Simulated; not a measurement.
## ZnS (F-43m): Si_S, q = 0

Aim: the structure, spin and electronic states of Si_S in ZnS (F-43m) with charge 0. The model is a cell of 54 host atoms with 1 S taken out and 1 Si put in.

Main program and level: unnamed code; plane-wave PAW DFT, r2SCAN; relaxation and single points of a defect supercell.

**1. Starting point**

The cell holds 54 atoms: 27 Zn, 26 S and 1 Si. Cell: a = 11.435 Å, b = 11.435 Å, c = 11.435 Å, α = 60.0°, β = 60.0°, γ = 60.0°. It derives from ZnS (space group F-43m). Nearest the centre at fractional (0.250, 0.583, 0.583): Si10 at 0.00 Å, Zn35 at 2.33 Å, Zn17 at 2.33 Å, Zn29 at 2.33 Å, Zn33 at 2.33 Å, S16 at 3.81 Å, S12 at 3.81 Å, S52 at 3.81 Å.

Coordinates:

```xyz
54
Lattice="0.0000 8.0855 8.0855 8.0855 0.0000 8.0855 8.0855 8.0855 0.0000" Properties=species:S:1:pos:R:3 pbc="T T T"
Zn    0.0000    0.0000    0.0000
S     4.0427    4.0427    4.0427
Zn    2.6952    2.6952    0.0000
S     6.7379    6.7379    4.0427
Zn    5.3903    5.3903    0.0000
S     9.4331    9.4331    4.0427
Zn    2.6952    0.0000    2.6952
S     6.7379    4.0427    6.7379
Zn    5.3903    2.6952    2.6952
Si    9.4331    6.7379    6.7379
Zn    8.0855    5.3903    2.6952
S    12.1282    9.4331    6.7379
Zn    5.3903    0.0000    5.3903
S     9.4331    4.0427    9.4331
Zn    8.0855    2.6952    5.3903
S    12.1282    6.7379    9.4331
Zn   10.7806    5.3903    5.3903
S    14.8234    9.4331    9.4331
Zn    0.0000    2.6952    2.6952
S     4.0427    6.7379    6.7379
Zn    2.6952    5.3903    2.6952
S     6.7379    9.4331    6.7379
Zn    5.3903    8.0855    2.6952
S     9.4331   12.1282    6.7379
Zn    2.6952    2.6952    5.3903
S     6.7379    6.7379    9.4331
Zn    5.3903    5.3903    5.3903
S     9.4331    9.4331    9.4331
Zn    8.0855    8.0855    5.3903
S    12.1282   12.1282    9.4331
Zn    5.3903    2.6952    8.0855
S     9.4331    6.7379   12.1282
Zn    8.0855    5.3903    8.0855
S    12.1282    9.4331   12.1282
Zn   10.7806    8.0855    8.0855
S    14.8234   12.1282   12.1282
Zn    0.0000    5.3903    5.3903
S     4.0427    9.4331    9.4331
Zn    2.6952    8.0855    5.3903
S     6.7379   12.1282    9.4331
Zn    5.3903   10.7806    5.3903
S     9.4331   14.8234    9.4331
Zn    2.6952    5.3903    8.0855
S     6.7379    9.4331   12.1282
Zn    5.3903    8.0855    8.0855
S     9.4331   12.1282   12.1282
Zn    8.0855   10.7806    8.0855
S    12.1282   14.8234   12.1282
Zn    5.3903    5.3903   10.7806
S     9.4331    9.4331   14.8234
Zn    8.0855    8.0855   10.7806
S    12.1282   12.1282   14.8234
Zn   10.7806   10.7806   10.7806
S    14.8234   14.8234   14.8234
```

The host's dielectric constants go in as inputs: 6.09 for the electrons alone, 9.21 with the ions, computed on the host (DFPT, PBEsol, on the r2SCAN cell), and a cell off the functional's own equilibrium shifts the ionic part.

The cell's shortest repeat is 11.4 Å.

**2. Relaxing the atoms, r2SCAN**

Each atom starts 0.05 Å or so off its site in a random direction: a symmetric start keeps its symmetry, and would miss off-centre moves and Jahn–Teller distortions. Forces are taken at one point at (¼, ¼, ¼).

A first try with fixed occupations did not converge (100 cycles in all, 3.2 min). This run has a Fermi–Dirac width of 0.01 eV.

Contents of q0.relax_smeared/input.yaml:

```yaml
crystal:
  lattice:
    - [0.0, 2.69516123, 2.69516123]
    - [2.69516123, 0.0, 2.69516123]
    - [2.69516123, 2.69516123, 0.0]
  atoms:
    - { symbol: Zn, position: [0.0, 0.0, 0.0] }
    - { symbol: S, position: [0.75, 0.75, 0.75] }
  supercell: [3, 3, 3]
  defects: [{ substitution: { at: 9, symbol: Si } }]
basis:
  ecutwfc: 500
  xc_grid: 2
hamiltonian:
  xc: r2scan
  pseudopotentials: { kind: paw, paw: { folder: soft_1 } }
kpoints:
  mp_grid: { grid: [1, 1, 1], shift: [0.25, 0.25, 0.25] }
scf:
  occupations: { method: fermi_dirac, width: 0.01 }
  max_iter: 100
output:
  forces: true
  charged_corrections: { epsilon: 6.09, static_epsilon: 9.21 }
relax:
  f_tol: 0.02
  max_steps: 80
  random_displacement: { amplitude: 0.05, seed: 9276 }
checkpoint:
  write: "../q0.relax_smeared.run"
  compress: false
  write_wavefunctions: true
  write_every: 100000
```

The run is started by

```
$ dft run input.yaml --threads 4 --pin off --max-ram 15073MiB --backend cpu --events-out ev --progress --plain --runs-dir out
```

Numbers of over 12 decimals in the logs are rounded to 6 here.

What it wrote:

```text
[... repeated set-up lines and file paths are left out, and long positions are rounded to six places ...]
Engine: dft, aarch64-unknown-linux-gnu
Pseudopotentials: kind: paw
Pseudopotential: Zn, paw, valence charge 12, recommended cutoff 500 eV (meta_gga), soft_1/Zn.paw
Pseudopotential: S, paw, valence charge 6, recommended cutoff 500 eV (meta_gga), soft_1/S.paw
Pseudopotential: Si, paw, valence charge 4, recommended cutoff 500 eV (meta_gga), soft_1/Si.paw
Functional definition: r2SCAN
  parameter k0 = 0.174
  parameter k1 = 0.065
  parameter a1 = 4.9479
  exchange = r2scan_x(k0 = k0, k1 = k1, a1 = a1)
  correlation = r2scan_c
Crystal: 54 atoms, lattice volume = 1057.178 Å³
Basis set: ecut = 500 eV, 26813 PW (Γ), exchange–correlation on 180×180×180 points (8 copies of the dense FFT grid, shifted against one another)
Bands: 296, of which v1, the nominal top of the filled ones, is band 242 counted from 1 (241 counted from 0)
Symmetry: 1 space group operations
k-points: 1
Non-local potential: Zn, projectors of the file, l = 0: 2, l = 1: 2, l = 2: 3, l = 3: 1
Non-local potential: S, projectors of the file, l = 0: 2, l = 1: 2, l = 2: 1
Non-local potential: Si, projectors of the file, l = 0: 2, l = 1: 2, l = 2: 1
PAW form: soft (Blöchl's): semilocal exchange-correlation on the pseudo side does not see the compensation charge
PAW frozen core: Zn, regenerated for the run's functional (the file was generated under x = pbe(κ = 0.804, μ = 0.219515), c = pbe(β = 0.066725))
PAW frozen core: S, regenerated for the run's functional (the file was generated under x = pbe(κ = 0.804, μ = 0.219515), c = pbe(β = 0.066725))
PAW frozen core: Si, regenerated for the run's functional (the file was generated under x = pbe(κ = 0.804, μ = 0.219515), c = pbe(β = 0.066725))
PAW one-centre angular grid: Zn, 590 points (default); XC on 160 Gauss nodes
PAW one-centre angular grid: S, 302 points (default); XC on 160 Gauss nodes
PAW one-centre angular grid: Si, 302 points (default); XC on 160 Gauss nodes
Initial density: superposition of atomic densities (chi_scale 0.1, normalization cell, long waves kept (reshape's long-wave potential 0.20 eV rms))
Initial wavefunctions: pseudopotential atomic-orbital guess
Functional: x = r2scan, c = r2scan; τ floored in thin density (d = 2e-4 eV/Å³)
SCF iter   1: F=—  HF=-114030.787631 eV  |F-HF|=—  |Δ(HF+E_count)|=         —  Δρ=5.23e-2  dr2=2.61e1  dr2_τ=3.97e-1  ethr=3.10e-3  ⟨swp⟩=7.0  Hψ=1424  notcnv=0  defer=20
preconditioner: auto → Resta (q_TF=auto, 2.395 Å⁻¹)  ε∞=5.7  [insulator: Δε(μ)=0.023 eV  Ē_g=11.634 eV  σ=0.010 eV  W_gap=0.51  n_scr=258 (ndim 8)  ℏωp=25.1 eV  f_vac=0.000  D(μ)=73.62/eV (n_scr^D=820)  ε∞_Penn≈5.7]
SCF iter   2: F=—  HF=-114027.815037 eV  |F-HF|=—  |Δ(HF+E_count)|=    2.97e0  Δρ=1.96e-2  dr2=4.23e0  dr2_τ=5.16e-2  ethr=3.10e-3  ⟨swp⟩=3.0  Hψ=571  notcnv=0  defer=45
SCF iter   3: F=—  HF=-114028.076837 eV  |F-HF|=—  |Δ(HF+E_count)|=   2.62e-1  Δρ=1.55e-2  dr2=2.90e0  dr2_τ=3.38e-2  ethr=8.73e-4  ⟨swp⟩=2.0  Hψ=563  notcnv=0  defer=48
SCF iter   4: F=—  HF=-114027.856287 eV  |F-HF|=—  |Δ(HF+E_count)|=   2.21e-1  Δρ=7.72e-3  dr2=1.14e0  dr2_τ=1.81e-2  ethr=5.98e-4  ⟨swp⟩=5.0  Hψ=475  notcnv=0  defer=48
SCF iter   5: F=—  HF=-114027.825055 eV  |F-HF|=—  |Δ(HF+E_count)|=   3.12e-2  Δρ=5.45e-3  dr2=5.29e-1  dr2_τ=4.46e-3  ethr=2.36e-4  ⟨swp⟩=4.0  Hψ=355  notcnv=0  defer=44
SCF iter   6: F=—  HF=-114027.825444 eV  |F-HF|=—  |Δ(HF+E_count)|=   3.89e-4  Δρ=3.03e-3  dr2=1.68e-1  dr2_τ=2.23e-3  ethr=1.09e-4  ⟨swp⟩=2.0  Hψ=264  notcnv=0  defer=44
SCF iter   7: F=—  HF=-114027.836915 eV  |F-HF|=—  |Δ(HF+E_count)|=   1.15e-2  Δρ=3.81e-3  dr2=3.33e-1  dr2_τ=2.31e-3  ethr=3.47e-5  ⟨swp⟩=5.0  Hψ=486  notcnv=0  defer=44
SCF iter   8: F=—  HF=-114027.825743 eV  |F-HF|=—  |Δ(HF+E_count)|=   1.12e-2  Δρ=1.15e-3  dr2=2.68e-2  dr2_τ=2.00e-4  ethr=3.47e-5  ⟨swp⟩=2.0  Hψ=253  notcnv=0  defer=44
SCF iter   9: F=—  HF=-114027.825164 eV  |F-HF|=—  |Δ(HF+E_count)|=   5.80e-4  Δρ=5.04e-4  dr2=5.25e-3  dr2_τ=1.95e-5  ethr=5.53e-6  ⟨swp⟩=5.0  Hψ=269  notcnv=0  defer=44
SCF iter  10: F=—  HF=-114027.826480 eV  |F-HF|=—  |Δ(HF+E_count)|=   1.32e-3  Δρ=8.14e-4  dr2=1.55e-2  dr2_τ=9.10e-5  ethr=1.09e-6  ⟨swp⟩=2.0  Hψ=513  notcnv=0  defer=44  recentre
SCF iter  11: F=—  HF=-114027.826017 eV  |F-HF|=—  |Δ(HF+E_count)|=   4.63e-4  Δρ=1.65e-4  dr2=4.20e-4  dr2_τ=3.81e-6  ethr=1.09e-6  ⟨swp⟩=2.0  Hψ=255  notcnv=0  defer=44
SCF iter  12: F=—  HF=-114027.826132 eV  |F-HF|=—  |Δ(HF+E_count)|=   1.15e-4  Δρ=2.09e-4  dr2=8.81e-4  dr2_τ=4.43e-6  ethr=8.69e-8  ⟨swp⟩=2.0  Hψ=469  notcnv=0  defer=44
SCF iter  13: F=—  HF=-114027.826097 eV  |F-HF|=—  |Δ(HF+E_count)|=   3.50e-5  Δρ=6.69e-5  dr2=9.86e-5  dr2_τ=6.52e-7  ethr=8.69e-8  ⟨swp⟩=2.0  Hψ=469  notcnv=0  defer=44
SCF iter  14: F=—  HF=-114027.826096 eV  |F-HF|=—  |Δ(HF+E_count)|=   8.77e-7  Δρ=2.98e-5  dr2=1.72e-5  dr2_τ=2.15e-7  ethr=2.04e-8  ⟨swp⟩=1.0  Hψ=252  notcnv=0  defer=44
SCF iter  15: F=-114027.826095 eV  HF=-114027.826096 eV  |F-HF|=1.47e-6  |Δ(HF+E_count)|=   3.67e-8  Δρ=1.25e-5  dr2=2.91e-6  dr2_τ=1.67e-8  ethr=2.07e-9  ⟨swp⟩=4.0  Hψ=1001  notcnv=0
SCF 1 converged in 15 iterations: F = -114027.826095 eV  dr2 = 2.91e-6
  greatest PAW one-centre occupation: 0.983 electrons in one spin orbital (limit 2), on the Zn atom at site 52 (counted from 0), in its partial waves of l = 2
relax step   1: F+E_penalty+E_count = -114027.82609488 eV  Δ(F+E_penalty+E_count) = +0.000e0 eV  max|allowed force component| = 1.054e0 eV/Å  Δτ_max = 0.0000 Å  (15 SCF iters, dr2 threshold 1.00e-5 eV, accepted)
[... the SCF cycles and remarks between the steps are left out from here to the last step ...]
relax step   2: F+E_penalty+E_count = -114028.38010540 eV  Δ(F+E_penalty+E_count) = -5.540e-1 eV  max|allowed force component| = 5.744e-1 eV/Å  Δτ_max = 0.0797 Å  (24 SCF iters, dr2 threshold 6.94e-5 eV, accepted)
relax step   3: F+E_penalty+E_count = -114028.51950491 eV  Δ(F+E_penalty+E_count) = -1.394e-1 eV  max|allowed force component| = 6.750e-1 eV/Å  Δτ_max = 0.2000 Å  (11 SCF iters, dr2 threshold 2.06e-5 eV, accepted)
relax step   4: F+E_penalty+E_count = -114028.60115773 eV  Δ(F+E_penalty+E_count) = -8.165e-2 eV  max|allowed force component| = 1.852e-1 eV/Å  Δτ_max = 0.1467 Å  (20 SCF iters, dr2 threshold 1.00e-4 eV, accepted)
relax step   5: F+E_penalty+E_count = -114028.68254526 eV  Δ(F+E_penalty+E_count) = -8.139e-2 eV  max|allowed force component| = 2.982e-1 eV/Å  Δτ_max = 0.1376 Å  (10 SCF iters, dr2 threshold 2.58e-6 eV, accepted)
relax step   6: F+E_penalty+E_count = -114028.57185768 eV  Δ(F+E_penalty+E_count) = +1.107e-1 eV  max|allowed force component| = 6.424e-1 eV/Å  Δτ_max = 0.1956 Å  (8 SCF iters, dr2 threshold 6.70e-6 eV, rejected (line search))
relax step   7: F+E_penalty+E_count = -114028.72124280 eV  Δ(F+E_penalty+E_count) = -3.870e-2 eV  max|allowed force component| = 1.162e-1 eV/Å  Δτ_max = 0.0650 Å  (10 SCF iters, accepted)
relax step   8: F+E_penalty+E_count = -114028.72865673 eV  Δ(F+E_penalty+E_count) = -7.414e-3 eV  max|allowed force component| = 7.455e-2 eV/Å  Δτ_max = 0.0333 Å  (6 SCF iters, dr2 threshold 2.05e-6 eV, accepted)
relax step   9: F+E_penalty+E_count = -114028.73305142 eV  Δ(F+E_penalty+E_count) = -4.395e-3 eV  max|allowed force component| = 1.489e-1 eV/Å  Δτ_max = 0.1212 Å  (9 SCF iters, dr2 threshold 8.43e-7 eV, accepted)
relax step  10: F+E_penalty+E_count = -114028.74121354 eV  Δ(F+E_penalty+E_count) = -8.162e-3 eV  max|allowed force component| = 9.991e-2 eV/Å  Δτ_max = 0.0416 Å  (6 SCF iters, dr2 threshold 9.13e-6 eV, accepted)
relax step  11: F+E_penalty+E_count = -114028.74987443 eV  Δ(F+E_penalty+E_count) = -8.661e-3 eV  max|allowed force component| = 7.683e-2 eV/Å  Δτ_max = 0.0934 Å  (6 SCF iters, dr2 threshold 4.50e-6 eV, accepted)
relax step  12: F+E_penalty+E_count = -114028.74415489 eV  Δ(F+E_penalty+E_count) = +5.720e-3 eV  max|allowed force component| = 1.095e-1 eV/Å  Δτ_max = 0.0664 Å  (7 SCF iters, dr2 threshold 2.66e-6 eV, rejected (line search))
relax step  13: F+E_penalty+E_count = -114028.75259295 eV  Δ(F+E_penalty+E_count) = -2.719e-3 eV  max|allowed force component| = 3.325e-2 eV/Å  Δτ_max = 0.0322 Å  (9 SCF iters, accepted)
relax step  14: F+E_penalty+E_count = -114028.75280182 eV  Δ(F+E_penalty+E_count) = -2.089e-4 eV  max|allowed force component| = 3.810e-2 eV/Å  Δτ_max = 0.0281 Å  (8 SCF iters, accepted)
SCF iter   1: F=—  HF=-114028.748752 eV  |F-HF|=—  |Δ(HF+E_count)|=         —  Δρ=4.70e-4  dr2=2.27e-3  dr2_τ=4.21e-3  ethr=8.53e-6  ⟨swp⟩=6.0  Hψ=836  notcnv=0  defer=49
SCF iter   2: F=—  HF=-114028.752756 eV  |F-HF|=—  |Δ(HF+E_count)|=   4.00e-3  Δρ=2.56e-4  dr2=4.98e-4  dr2_τ=7.52e-6  ethr=4.69e-7  ⟨swp⟩=3.0  Hψ=589  notcnv=0  defer=49
SCF iter   3: F=—  HF=-114028.752848 eV  |F-HF|=—  |Δ(HF+E_count)|=   9.28e-5  Δρ=7.68e-5  dr2=4.64e-5  dr2_τ=1.75e-6  ethr=1.03e-7  ⟨swp⟩=2.0  Hψ=464  notcnv=0  defer=49
SCF iter   4: F=—  HF=-114028.753492 eV  |F-HF|=—  |Δ(HF+E_count)|=   6.43e-4  Δρ=5.62e-5  dr2=1.95e-5  dr2_τ=1.99e-7  ethr=9.59e-9  ⟨swp⟩=3.0  Hψ=464  notcnv=0  defer=49
SCF iter   5: F=—  HF=-114028.753486 eV  |F-HF|=—  |Δ(HF+E_count)|=   5.89e-6  Δρ=1.24e-5  dr2=2.31e-6  dr2_τ=3.14e-8  ethr=4.03e-9  ⟨swp⟩=2.0  Hψ=463  notcnv=0  defer=49
SCF iter   6: F=—  HF=-114028.753487 eV  |F-HF|=—  |Δ(HF+E_count)|=   9.89e-7  Δρ=3.53e-6  dr2=1.58e-7  dr2_τ=4.29e-9  ethr=4.77e-10  ⟨swp⟩=2.0  Hψ=487  notcnv=0  defer=49
SCF iter   7: F=-114028.753487 eV  HF=-114028.753487 eV  |F-HF|=6.30e-8  |Δ(HF+E_count)|=   9.66e-8  Δρ=2.78e-6  dr2=5.05e-8  dr2_τ=5.22e-10  ethr=2.07e-11  ⟨swp⟩=5.0  Hψ=1242  notcnv=0
SCF 15 converged in 7 iterations: F = -114028.753487 eV  dr2 = 5.05e-8
relax step  15: F+E_penalty+E_count = -114028.75348699 eV  Δ(F+E_penalty+E_count) = -6.852e-4 eV  max|allowed force component| = 1.214e-2 eV/Å  Δτ_max = 0.0185 Å  (7 SCF iters, accepted)
NSCF: frozen V_eff on 1 k-points
the band table was solved once a step of the walk had ended and its energy, with any forces and stress, was formed, with the checks that follow a solve (1292 applications of the Hamiltonian). They found nothing against the state; [...]
iter 1 solved again at ethr=1.04e-11 eV; its pass at ethr=3.10e-3 eV (dr2=5.05e-8 eV) is discarded
SCF iter   1: F=—  HF=-114028.753487 eV  |F-HF|=—  |Δ(HF+E_count)|=         —  Δρ=2.78e-6  dr2=5.05e-8  dr2_τ=5.22e-10  ethr=1.04e-11  ⟨swp⟩=1.0  Hψ=824  notcnv=0
SCF iter   2: F=-114028.753487 eV  HF=-114028.753487 eV  |F-HF|=6.62e-9  |Δ(HF+E_count)|=   1.52e-8  Δρ=1.06e-6  dr2=9.99e-9  dr2_τ=2.27e-10  ethr=1.04e-11  ⟨swp⟩=5.0  Hψ=1001  notcnv=0
SCF 16 converged in 2 iterations: F = -114028.753487 eV  dr2 = 9.99e-9
NSCF: frozen V_eff on 1 k-points
the band table was solved once a step of the walk had ended and its energy, with any forces and stress, was formed, with the checks that follow a solve (909 applications of the Hamiltonian). They found nothing against the state; [...]
SCF converged after 2 iterations
Free energy (F): -114028.753487 eV
Harris-Foulkes:  -114028.753487 eV  (|F-HF|=6.62e-9)
Internal energy: -114028.753487 eV  (E = F + TS)
E sigma→0 (E₀):  -114028.753487 eV
Fermi energy:    6.809133 eV
--- Per-component energies (eV) ---
  E_band       = -30.201073
  E_kinetic    = 6747.798808
  E_local      = -61366.059595  (includes V_loc(G=0)·N_el)
  E_nonlocal   = 23222.352200
  E_hartree    = 23490.136585
  E_xc         = -4127.640275
  E_vxc        = -3758.024100  (∫ρ·V_xc dr)
  E_paw        = -68297.958442  (= ΣΔE_a)
  E_vpaw       = -12038.701122  (= ΣTr[D̂ρ^β])
  E_aug_tail   = 0.001909  (compensation charges beyond the density's cutoff)
  E_vtau       = 182.161959  (kinetic-family band-sum trace: ∫τ·v_τ [+ j·A + Jᵃ·Aᵃ] dr)
  E_ewald      = -33689.523655
  E_core_change = -7.861023  (= ΣΔE_core)
  E_smearing   = -0.000000  (= −TS)
  E_closure    = 0.000000  (closes the sum)
  Σ components = -114028.753487   (vs F -114028.753487, Δ=0.00e0)
--- Forces (eV/Å), atoms counted from 1 ---
  atom   1  Zn     0.00056356    -0.00056246    -0.00130823
  atom   2  S     -0.00062105    -0.00151427    -0.00323901
  [... 7 atoms left out ...]
  atom  10  Si     0.00228972    -0.00051464    -0.00543687
  [... 1 atom left out ...]
  atom  12  S      0.00550509    -0.00049671    -0.00117955
  [... 3 atoms left out ...]
  atom  16  S      0.00214477     0.00050044    -0.00040406
  atom  17  Zn    -0.00760830     0.00235405     0.01041171
  [... 10 atoms left out ...]
  atom  28  S     -0.00407947    -0.00204084    -0.00207146
  atom  29  Zn    -0.00876693     0.00629919     0.01000967
  [... 3 atoms left out ...]
  atom  33  Zn    -0.00330118    -0.01213413     0.00121425
  [... 1 atom left out ...]
  atom  35  Zn    -0.00203831     0.00279802     0.00529082
  [... 12 atoms left out ...]
  atom  48  S      0.00311552    -0.00448684    -0.00402989
  [... 3 atoms left out ...]
  atom  52  S      0.00475764    -0.00590553    -0.00563177
  [... 2 atoms left out ...]
  max |Σ_I F_I| component: 5.01e-4 eV/Å
--- Band table (eV) ---
  k-point 0: bands = ["-8.0877", "-7.7198", "-7.5610", "-7.5432", [... 288 left out ...] "12.7268", "12.8182", "12.8764", "12.9288"]
--- Relaxed structure (15 steps of the walk, 13 accepted, 0 SCFs on fresh bases) ---
  F+E_penalty+E_count = -114028.75348699 eV   max|allowed force component| = 1.214e-2 eV/Å
  atoms:
    - { symbol: Zn, position: [0.002873, -0.000528, -0.000935] }
    - { symbol: S, position: [0.249073, 0.251459, 0.251103] }
    [... 7 atoms left out ...]
    - { symbol: Si, position: [0.278151, 0.574406, 0.574322] }
    [... 1 atom left out ...]
    - { symbol: S, position: [0.252677, 0.584177, 0.919178] }
    [... 3 atoms left out ...]
    - { symbol: S, position: [0.252566, 0.919460, 0.583771] }
    - { symbol: Zn, position: [-0.035547, 0.676252, 0.676857] }
    [... 10 atoms left out ...]
    - { symbol: S, position: [0.588091, 0.583915, 0.583360] }
    - { symbol: Zn, position: [0.315862, 0.332651, 0.678165] }
    [... 3 atoms left out ...]
    - { symbol: Zn, position: [0.318367, 0.677246, 0.332328] }
    [... 1 atom left out ...]
    - { symbol: Zn, position: [0.333904, 0.668188, 0.667918] }
    [... 12 atoms left out ...]
    - { symbol: S, position: [0.921743, 0.581705, 0.917075] }
    [... 3 atoms left out ...]
    - { symbol: S, position: [0.921774, 0.916794, 0.581645] }
    [... 2 atoms left out ...]
```

It took 9.3 min on 4 threads of Arm Neoverse V1, shared host; peak memory 2.9 GiB; 36 min of CPU time.

Relaxation path:

```
step  energy less that of the first step (eV)  largest force component (eV/Å)
   1                                   0.0000                          1.0540
   2                                  -0.5540                          0.5744
   3                                  -0.6934                          0.6750
   4                                  -0.7751                          0.1852
   5                                  -0.8565                          0.2982
   6                                  -0.7458                          0.6424
   7                                  -0.8951                          0.1162
   8                                  -0.9026                          0.0745
   9                                  -0.9070                          0.1489
  10                                  -0.9151                          0.0999
  11                                  -0.9238                          0.0768
  12                                  -0.9181                          0.1095
  13                                  -0.9265                          0.0333
  14                                  -0.9267                          0.0381
  15                                  -0.9274                          0.0121
```

Relaxation steps 6, 12 were tried and not accepted.

The atoms that moved most (Å, from the sites as typed, ahead of the random displacement, the mean shift of all atoms taken out):

```
atom      dx      dy      dz  length
Zn17   0.155  -0.206  -0.213   0.334
Si10  -0.150   0.154   0.152   0.264
Zn29   0.082  -0.049  -0.150   0.178
Zn33   0.072  -0.130  -0.039   0.154
  S6   0.026   0.056  -0.061   0.087
 S14   0.023  -0.056   0.053   0.081
 S46  -0.072   0.003   0.003   0.073
Zn15  -0.049  -0.032   0.032   0.067
```

The largest force component ends at 0.0121 eV/Å, within the tolerance of 0.02 eV/Å. The energy fell by 0.93 eV, counted from the randomly displaced start.

Neighbours of Si10 at the end:

```
atom  distance (Å)
Zn35         2.284
Zn33         2.295
Zn29         2.297
Zn17         2.929
 S22         3.557
 S26         3.573
 S28         3.653
 S16         3.861
 S12         3.861
  S8         3.883
  S4         3.886
 S14         3.900
  S6         3.903
```

(Continued in part 2 of 2.)

[Logs are printed without paths, hosts, clocks, repeated set-up lines and the standing remarks that a program may print on its own settings, such as how far it seeks lower states.]

[Hosts, paths, dates, database ids (printed as entryN), source tags and the programs' standing remarks are cut or masked in the printed files.]

[A defect's name tells the site on which it was built; relaxed atoms can leave that site.]

[For some hosts the program warned that the k-mesh of the response run may be too coarse for force constants and the static dielectric constant; such warnings are not shown here.]
